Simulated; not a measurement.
## Finding the fault: I-43d (COD entry) Si3N4, size series (28 atoms)

Program: an electronic-structure code. The cell: 12 Si and 16 N.

Contents of input.yaml:

```yaml
crystal:
  lattice:
    - [6.4747, 0.0, 0.0]
    - [0.0, 6.4747, 0.0]
    - [0.0, 0.0, 6.4747]
  atoms:
    - { symbol: Si, position: [0.37273, 0.50933, 0.75358] }
    - { symbol: Si, position: [0.1238, 0.50032, 0.24703] }
    - { symbol: Si, position: [0.62771, 0.99491, 0.75119] }
    - { symbol: Si, position: [0.87603, 0.99542, 0.25413] }
    - { symbol: Si, position: [0.7619, 0.3747, 0.50001] }
    - { symbol: Si, position: [0.24694, 0.12756, 0.50192] }
    - { symbol: Si, position: [0.74324, 0.623, 0.00696] }
    - { symbol: Si, position: [0.24791, 0.87406, 0.00555] }
    - { symbol: Si, position: [0.49175, 0.74254, 0.37472] }
    - { symbol: Si, position: [0.50434, 0.25444, 0.12701] }
    - { symbol: Si, position: [0.99885, 0.75498, 0.6159] }
    - { symbol: Si, position: [0.99797, 0.2489, 0.87519] }
    - { symbol: "N", position: [0.28074, 0.28253, 0.28629] }
    - { symbol: "N", position: [0.21447, 0.71947, 0.78339] }
    - { symbol: "N", position: [0.71351, 0.78201, 0.22002] }
    - { symbol: "N", position: [0.77921, 0.21709, 0.72114] }
    - { symbol: "N", position: [0.53374, 0.53078, 0.53531] }
    - { symbol: "N", position: [0.96698, 0.46925, 0.02572] }
    - { symbol: "N", position: [0.02797, 0.96656, 0.47199] }
    - { symbol: "N", position: [0.47591, 0.02707, 0.96916] }
    - { symbol: "N", position: [0.77778, 0.78554, 0.78509] }
    - { symbol: "N", position: [0.72011, 0.22485, 0.28558] }
    - { symbol: "N", position: [0.22405, 0.27879, 0.71428] }
    - { symbol: "N", position: [0.28279, 0.72707, 0.21377] }
    - { symbol: "N", position: [0.03115, 0.02901, 0.03349] }
    - { symbol: "N", position: [0.46502, 0.96814, 0.52781] }
    - { symbol: "N", position: [0.52944, 0.46933, 0.96296] }
    - { symbol: "N", position: [0.97769, 0.53711, 0.46844] }
kpoints:
  mp_grid: { grid: [2, 2, 2] }
hamiltonian:
  xc: gga
scf:
  occupations: { method: gaussian, width: 0.025 }
  max_iter: 60
output:
  forces: true
```

Command:

```
$ dft run input.yaml --threads 4 --pin off --max-ram 8192MiB --backend cpu --events-out ev --progress --plain --runs-dir out
```

The log of the run:

```text
Error: YAML parse error: error: line 38 column 7: hamiltonian.xc: unknown variant `gga`, expected one of `lda`, `lda-pw`, `pw92`, `pbe`, `pbesol`, `rpbe`, `revpbe`, `blyp`, `pbe0`, `revpbe0`, `b3lyp`, `b3lyp5`, `hse06`, `wpbeh`, `hiss`, `lc_wpbe`, `cam_b3lyp`, `hf`, `r2scan`, `r2scanh`, `r2scan0`, `r2scan50`
  --> <input>:38:7
   |
36 |   mp_grid: { grid: [2, 2, 2] }
37 | hamiltonian:
38 |   xc: gga
   |       ^ hamiltonian.xc: unknown variant `gga`, expected one of `lda`, `lda-pw`, `pw92`, `pbe`, `pbesol`, `rpbe`, `revpbe`, `blyp`, `pbe0`, `revpbe0`, `b3lyp`, `b3lyp5`, `hse06`, `wpbeh`, `hiss`, `lc_wpbe`, `cam_b3lyp`, `hf`, `r2scan`, `r2scanh`, `r2scan0`, `r2scan50`
39 | scf:
40 |   occupations: { method: gaussian, width: 0.025 }
   |
```

It took 0.02 s on 4 threads of Arm Neoverse V2, shared host; peak memory 0.021 GiB.

What is at fault here, and what would mend it?

An unknown functional: hamiltonian.xc = "gga".

The fix is to type the functional by a name that the program lists.

The program refused it before any cycle.

[Logs are printed without paths, hosts, clocks, repeated set-up lines and the standing remarks that a program may print on its own settings, such as how far it seeks lower states.]

[Hosts, paths, dates, database ids (printed as entryN), source tags and the programs' standing remarks are cut or masked in the printed files.]
